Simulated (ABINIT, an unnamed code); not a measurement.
# LiCl (P6_3mc): bands and cutoff in G0W0 with ABINIT

Aim: raise bands and screening cutoff together for LiCl (P6_3mc) and follow gap and time.

Program: ABINIT 10.8.3. Level of theory: LDA and many-body steps on it, plane waves. Results are calculated unless marked as measured.

**1. Starting point**

It takes space group P6_3mc (No. 186, hexagonal). The conventional cell has a = 3.925 Å, b = 3.925 Å, c = 6.357 Å, α = 90.00°, β = 90.00°, γ = 120.00°. Nearest to Li lie 4 Cl at 2.40 Å. Cl has 4 Li at 2.40 Å nearest. Farther neighbours and most contacts between anions are not listed.

The cell and positions are those that the Materials Project relaxed with its own functionals (PBE, PBE+U or r2SCAN), kept fixed. This is not the form that LiCl usually takes at ambient conditions.

**2. Empty states on the mesh, 3×3×2 mesh, 222 bands**

This step: ABINIT 10.8.3; DFT, LDA, plane waves, norm-conserving pseudopotentials.

The sums over transitions need many empty states on a uniform mesh; this step solves for them.

Input file run.abi:

```
acell 3*1.0 Angstrom
rprim 
  3.924882208329 0.000000000018 0.000000000000
  -1.962441104180 3.399047699266 0.000000000000
  0.000000000000 0.000000000000 6.357161000000
ntypat 2
znucl 3 17
natom 4
typat 1 1 2 2
xred 
  0.666666666667 0.333333333333 0.876017000000
  0.333333333333 0.666666666667 0.376017000000
  0.666666666667 0.333333333333 0.498984000000
  0.333333333333 0.666666666667 0.998984000000
pp_dirpath "pseudos"
pseudos "Li.upf, Cl.upf"
ecut 33
ngkpt 3 3 2
nshiftk 1
shiftk 0 0 0
kptopt 1
chksymbreak 0
iscf -2
irdden 1
istwfk *1
nband 222
nbdbuf 20
tolwfr 1e-09
nstep 60
prtvol 0
indata_prefix "in"
outdata_prefix "out"
tmpdata_prefix "tmp"
```

On the command line:

```console
> OMP_NUM_THREADS=1 mpirun -n 4 abinit run.abi > log
```

Numbers of over 12 decimals in the logs are rounded to 6 here.

The log of the run:

```text
.Version 10.8.3 of ABINIT. v10.8.2 released Aug 2026.

 Symmetries : space group P6_3 m c (#186); Bravais hP (primitive hexag.)
[... echo of the input left out ...]
== DATASET  1 ==================================================================
-   mpi_nproc: 4, omp_nthreads: 1 (-1 if OMP is not activated)

--- !DatasetInfo
iteration_state: {dtset: 1, }
dimensions: {natom: 4, nkpt: 6, mband: 222, nsppol: 1, nspinor: 1, nspden: 1, mpw: 5228, }
cutoff_energies: {ecut:  33.0, pawecutdg:  -1.0, }
[...]
3.44101    3.44101    3.45866    3.46131    3.51500    3.51815    3.51815    3.54670
   3.54670    3.57537    3.60798    3.60799    3.61495    3.63931    3.63933    3.64250
   3.64885    3.64907    3.65388    3.65493    3.67635    3.69790
 prteigrs : prtvol=0 or 1, do not print more k-points.

== END DATASET(S) ==============================================================
================================================================================

 -outvars: echo values of variables after computation  --------
            nband         222
             nkpt           6
          spgroup         186
 [... the other variables as echoed above ...]

 Calculation completed.
```

The job ended after 95 s (4 MPI ranks of Arm Neoverse V1, shared host; peak memory 0.48 GiB).

Numbers from this step:

```yaml
gap: 5.518 eV
k_of_the_valence_top: 0, 0, 0
k_of_the_conduction_bottom: 0, 0, 0
least_direct_gap: 5.518 eV
k_points_computed: 6
lowest_point_of_the_top_converged_band_above_the_valence_top: 94.7324 eV
```

On this mesh the gap is 5.518 eV.

The density comes from a self-consistent run that is not shown.

**3. Screening, 3×3×2 mesh, 34 bands, screening to 62.6 eV**

The RPA dielectric matrix is built and inverted for each q.

This step: RPA screening on LDA, plane waves, norm-conserving pseudopotentials.

Edit run.abi of step 2 so:

```diff
@@ -22,10 +22,11 @@
 chksymbreak 0
-iscf -2
-irdden 1
 istwfk *1
-nband 222
-nbdbuf 20
-tolwfr 1e-09
-nstep 60
-prtvol 0
+occopt 1
+irdwfk 1
+optdriver 3
+nband 34
+ecuteps 2.3
+inclvkb 2
+awtr 1
+symchi 1
 indata_prefix "in"
```

The log of the run:

```text
.Version 10.8.3 of ABINIT. v10.8.2 released Aug 2026.

 Symmetries : space group P6_3 m c (#186); Bravais hP (primitive hexag.)
[... echo of the input left out ...]
== DATASET  1 ==================================================================
-   mpi_nproc: 4, omp_nthreads: 1 (-1 if OMP is not activated)

--- !DatasetInfo
iteration_state: {dtset: 1, }
dimensions: {natom: 4, nkpt: 6, mband: 34, nsppol: 1, nspinor: 1, nspden: 1, mpw: 5228, }
cutoff_energies: {ecut:  33.0, pawecutdg:  -1.0, }
electrons: {nelect:   2.00000000E+01, charge:   0.00000000E+00, occopt:   1.00000000E+00, tsmear:   1.00000000E-02, }

 SCREENING: Calculation of the susceptibility and dielectric matrices

 Based on a program developped by R.W. Godby, V. Olevano, G. Onida, and L. Reining.
 Incorporated in ABINIT by V. Olevano, G.-M. Rignanese, and M. Torrent.
.Using double precision arithmetic ; gwpc =  8

[... cell and pseudopotentials left out ...]
--------------------------------------------------------------------------------

 ==== K-mesh for the wavefunctions ====
 Number of points in the irreducible wedge :     6
[... list of points left out ...]
 Together with 12 symmetry operations and time-reversal symmetry
 yields    18 points in the full Brillouin Zone.

 ==== Q-mesh for the screening function ====
 Number of points in the irreducible wedge :     6
[... list of points left out ...]
 Together with 12 symmetry operations and time-reversal symmetry
 yields    18 points in the full Brillouin Zone.

 setmesh: FFT mesh size selected  =    24x   24x   40
          total number of points  =        23040

 vcoul_init : cutoff-mode = AUXILIARY_FUNCTION
 q-points for optical limit:   1
     1)      0.000010    0.000020    0.000030

- screening: taking advantage of time-reversal symmetry
- Maximum band index for partially occupied states nbvw = 10
- Remaining bands to be divided among processors   nbcw = 24
- Number of bands treated by each node ~6

 Number of electrons calculated from density =   20.0000; Expected =   20.0000
 average of density, n =  0.034945
 r_s =    1.8975
 omega_plasma =   18.0322 [eV]

 calculating chi0 at frequencies [eV] :
  1    0.000000E+00    0.000000E+00
  2    0.000000E+00    1.803220E+01

--------------------------------------------------------------------------------
  q-point number  1        q = ( 0.000000, 0.000000, 0.000000) [r.l.u.]
--------------------------------------------------------------------------------
[... chi0 elements left out ...]
 For q-point:  0.000010 0.000020 0.000030
  dielectric constant =   2.4303
  dielectric constant without local fields =   2.8778

  Average fulfillment of the sum rule on Im[epsilon] for q-point    1 :     41.18  [%]
[... wings left out ...]
  q-point number  2        q = ( 0.333333, 0.000000, 0.000000) [r.l.u.]
--------------------------------------------------------------------------------
[... chi0 elements left out ...]
  Average fulfillment of the sum rule on Im[epsilon] for q-point    2 :     50.69  [%]

 [... 4 further q-points ...]
```

Wall time 4.1 s (4 MPI ranks); peak memory 0.58 GiB; 16 s of CPU time.

This step gave:

| Property | Result |
| --- | --- |
| ε∞ with local fields, on this mesh, along the program's q direction | 2.430 |
| the same without local fields | 2.878 |
| plasma frequency | 18.03 eV |
| plane waves in the screening matrix | 99 |

Local fields lower ε∞ by 16 %. On a Γ-centred mesh this coarse the value itself is usually too large, while a short band sum pulls it down.

**4. 34 bands, 62.6 eV**

The self-energy is evaluated for the states that the input lists, and the levels follow from it, in one-shot runs by the linearised quasiparticle equation.

This step: G0W0 on LDA, plane waves, norm-conserving pseudopotentials.

Edit run.abi of step 3 so:

```diff
@@ -25,8 +25,15 @@
 irdwfk 1
-optdriver 3
+optdriver 4
 nband 34
+gwcalctyp 0
+ecutsigx 33
+symsigma 1
+nkptgw 1
+kptgw 
+  0.0000000000 0.0000000000 0.0000000000
+bdgw 
+  8 12
 ecuteps 2.3
-inclvkb 2
-awtr 1
-symchi 1
+irdscr 1
+ppmodel 1
 indata_prefix "in"
```

The log of the run:

```text
.Version 10.8.3 of ABINIT. v10.8.2 released Aug 2026.

 Symmetries : space group P6_3 m c (#186); Bravais hP (primitive hexag.)
[... echo of the input left out ...]
== DATASET  1 ==================================================================
-   mpi_nproc: 4, omp_nthreads: 1 (-1 if OMP is not activated)

--- !DatasetInfo
iteration_state: {dtset: 1, }
dimensions: {natom: 4, nkpt: 6, mband: 34, nsppol: 1, nspinor: 1, nspden: 1, mpw: 5228, }
cutoff_energies: {ecut:  33.0, pawecutdg:  -1.0, }
electrons: {nelect:   2.00000000E+01, charge:   0.00000000E+00, occopt:   1.00000000E+00, tsmear:   1.00000000E-02, }

 SIGMA: Calculation of the GW corrections

 Based on a program developped by R.W. Godby, V. Olevano, G. Onida, and L. Reining.
 Incorporated in ABINIT by V. Olevano, G.-M. Rignanese, and M. Torrent.
.Using double precision arithmetic ; gwpc =  8

[... cell and pseudopotentials left out ...]
--------------------------------------------------------------------------------

 ==== K-mesh for the wavefunctions ====
 Number of points in the irreducible wedge :     6
[... list of points left out ...]
 Together with 12 symmetry operations and time-reversal symmetry
 yields    18 points in the full Brillouin Zone.

 ==== Q-mesh for screening function ====
 Number of points in the irreducible wedge :     6
[... list of points left out ...]
 Together with 12 symmetry operations and time-reversal symmetry
 yields    18 points in the full Brillouin Zone.

 vcoul_init : cutoff-mode = AUXILIARY_FUNCTION
 q-points for optical limit:   1
     1)      0.000010    0.000020    0.000030
 setmesh: FFT mesh size selected  =    36x   36x   64
          total number of points  =        82944

 Number of electrons calculated from density =   20.0000; Expected =   20.0000
 average of density, n =  0.034945
 r_s =    1.8975
 omega_plasma =   18.0322 [eV]

 === KS Band Gaps ===
  >>>> For spin  1
   Minimum direct gap =   5.5178 [eV], located at k-point      :   0.0000  0.0000  0.0000
   Fundamental gap    =   5.5178 [eV], Top of valence bands at :   0.0000  0.0000  0.0000
                                       Bottom of conduction at :   0.0000  0.0000  0.0000
 SIGMA fundamental parameters:
 PLASMON POLE MODEL  1
 number of plane-waves for SigmaX                 5203
 number of plane-waves for SigmaC and W             99
 number of plane-waves for wavefunctions          5203
 number of bands                                    34
 number of independent spin polarizations            1
 number of spinorial components                      1
 number of k-points in IBZ                           6
 number of q-points in IBZ                           6
 number of symmetry operations                      12
 number of k-points in BZ                           18
 number of q-points in BZ                           18
 number of frequencies for dSigma/dE                 9
 frequency step for dSigma/dE [eV]                0.25
 number of omega for Sigma on real axis              0
 max omega for Sigma on real axis  [eV]           0.00
 zcut for avoiding poles [eV]                     0.10

 EPSILON^-1 parameters (SCR file):
 dimension of the eps^-1 matrix on file             99
 dimension of the eps^-1 matrix used                99
 number of plane-waves for wavefunctions          5203
 number of bands                                    34
 number of q-points in IBZ                           6
 number of frequencies                               2
 number of real frequencies                          1
 number of imag frequencies                          1

 matrix elements of self-energy operator (all in [eV])

 Perturbative Calculation

--- !SelfEnergy_ee
iteration_state: {dtset: 1, }
kpoint     : [   0.000,    0.000,    0.000, ]
spin       : 1
KS_gap     :    5.518
QP_gap     :    8.464
Delta_QP_KS:    2.946
data: !SigmaeeData |
     Band     E0 <VxcDFT>   SigX SigC(E0)      Z dSigC/dE  Sig(E)    E-E0       E
        8  -1.808 -14.293 -18.667   2.736   0.819  -0.221 -15.635  -1.342  -3.150
        9  -1.808 -14.293 -18.667   2.736   0.819  -0.221 -15.635  -1.342  -3.150
       10  -1.790 -14.304 -18.616   2.696   0.820  -0.220 -15.629  -1.324  -3.114
       11   3.728  -7.876  -3.504  -2.502   0.867  -0.153  -6.254   1.621   5.349
       12   6.014  -8.461  -3.676  -2.440   0.865  -0.156  -6.433   2.029   8.043

== END DATASET(S) ==============================================================
================================================================================

 -outvars: echo values of variables after computation  --------
           etotal      0.0000000000E+00
            nband          34
             nkpt           6
          spgroup         186
 [... the other variables as echoed above ...]

 Calculation completed.
```

It took 2.3 s on 4 MPI ranks; peak memory 0.12 GiB.

Numbers from this step:

* G0W0 gap on the points computed: 8.463 eV
* starting gap on the mesh: 5.518 eV
* k of the valence top: 0, 0, 0
* k of the conduction bottom: 0, 0, 0
* Z at the valence top: 0.82
* Z at the conduction bottom: 0.867
* least direct G0W0 gap on the computed points: 8.463 eV

The gap on the mesh goes from 5.52 eV to 8.46 eV, a correction of +2.95 eV.

**5. Screening, 3×3×2 mesh, 88 bands, screening to 114.3 eV**

This step: RPA screening on LDA, plane waves, norm-conserving pseudopotentials.

Edit run.abi of step 4 so:

```diff
@@ -25,15 +25,8 @@
 irdwfk 1
-optdriver 4
-nband 34
-gwcalctyp 0
-ecutsigx 33
-symsigma 1
-nkptgw 1
-kptgw 
-  0.0000000000 0.0000000000 0.0000000000
-bdgw 
-  8 12
-ecuteps 2.3
-irdscr 1
-ppmodel 1
+optdriver 3
+nband 88
+ecuteps 4.2
+inclvkb 2
+awtr 1
+symchi 1
 indata_prefix "in"
```

The log of the run:

```text
.Version 10.8.3 of ABINIT. v10.8.2 released Aug 2026.

 Symmetries : space group P6_3 m c (#186); Bravais hP (primitive hexag.)
[... echo of the input left out ...]
== DATASET  1 ==================================================================
-   mpi_nproc: 4, omp_nthreads: 1 (-1 if OMP is not activated)

--- !DatasetInfo
iteration_state: {dtset: 1, }
dimensions: {natom: 4, nkpt: 6, mband: 88, nsppol: 1, nspinor: 1, nspden: 1, mpw: 5228, }
cutoff_energies: {ecut:  33.0, pawecutdg:  -1.0, }
electrons: {nelect:   2.00000000E+01, charge:   0.00000000E+00, occopt:   1.00000000E+00, tsmear:   1.00000000E-02, }

 SCREENING: Calculation of the susceptibility and dielectric matrices

 Based on a program developped by R.W. Godby, V. Olevano, G. Onida, and L. Reining.
 Incorporated in ABINIT by V. Olevano, G.-M. Rignanese, and M. Torrent.
.Using double precision arithmetic ; gwpc =  8

[... cell and pseudopotentials left out ...]
--------------------------------------------------------------------------------

 ==== K-mesh for the wavefunctions ====
 Number of points in the irreducible wedge :     6
[... list of points left out ...]
 Together with 12 symmetry operations and time-reversal symmetry
 yields    18 points in the full Brillouin Zone.

 ==== Q-mesh for the screening function ====
 Number of points in the irreducible wedge :     6
[... list of points left out ...]
 Together with 12 symmetry operations and time-reversal symmetry
 yields    18 points in the full Brillouin Zone.

 setmesh: FFT mesh size selected  =    30x   30x   48
          total number of points  =        43200

 vcoul_init : cutoff-mode = AUXILIARY_FUNCTION
 q-points for optical limit:   1
     1)      0.000010    0.000020    0.000030

- screening: taking advantage of time-reversal symmetry
- Maximum band index for partially occupied states nbvw = 10
- Remaining bands to be divided among processors   nbcw = 78
- Number of bands treated by each node ~19

 Number of electrons calculated from density =   20.0000; Expected =   20.0000
 average of density, n =  0.034945
 r_s =    1.8975
 omega_plasma =   18.0322 [eV]

 calculating chi0 at frequencies [eV] :
  1    0.000000E+00    0.000000E+00
  2    0.000000E+00    1.803220E+01

--------------------------------------------------------------------------------
  q-point number  1        q = ( 0.000000, 0.000000, 0.000000) [r.l.u.]
--------------------------------------------------------------------------------
[... chi0 elements left out ...]
 For q-point:  0.000010 0.000020 0.000030
  dielectric constant =   2.4419
  dielectric constant without local fields =   2.8921

  Average fulfillment of the sum rule on Im[epsilon] for q-point    1 :     64.54  [%]
[... wings left out ...]
  q-point number  2        q = ( 0.333333, 0.000000, 0.000000) [r.l.u.]
--------------------------------------------------------------------------------
[... chi0 elements left out ...]
  Average fulfillment of the sum rule on Im[epsilon] for q-point    2 :     69.16  [%]

 [... 4 further q-points ...]
```

It took 12 s on 4 MPI ranks; peak memory 0.96 GiB; 48 s of CPU time.

This step gave:

| Item | Value |
| --- | --- |
| ε∞ with local fields, on this mesh, along the program's q direction | 2.442 |
| the same without local fields | 2.892 |
| plasma frequency | 18.03 eV |
| plane waves in the screening matrix | 245 |

(Part 1 of 2 ends here.)

[Paths, hosts, dates, memory and timing lines, banners, echoed tables and standing remarks are left out of the program output.]

[Logs are printed without paths, hosts, clocks, repeated set-up lines and the standing remarks that a program may print on its own settings, such as how far it seeks lower states.]

[Runs of the session that timed out or met a known fault of the program may be left out.]

[Hosts, paths, dates, database ids (printed as entryN), source tags and the programs' standing remarks are cut or masked in the printed files.]

[G0W0 gaps are taken among the corrected bands and points alone; a level outside them can change the order at an edge.]

[Where the unnamed code stands beside ABINIT at settings called matched, ABINIT's density can come from a denser mesh and the files from another edition; pairs whose starting gaps differed by over 0.03 eV were left out, so agreement reads better than it is.]
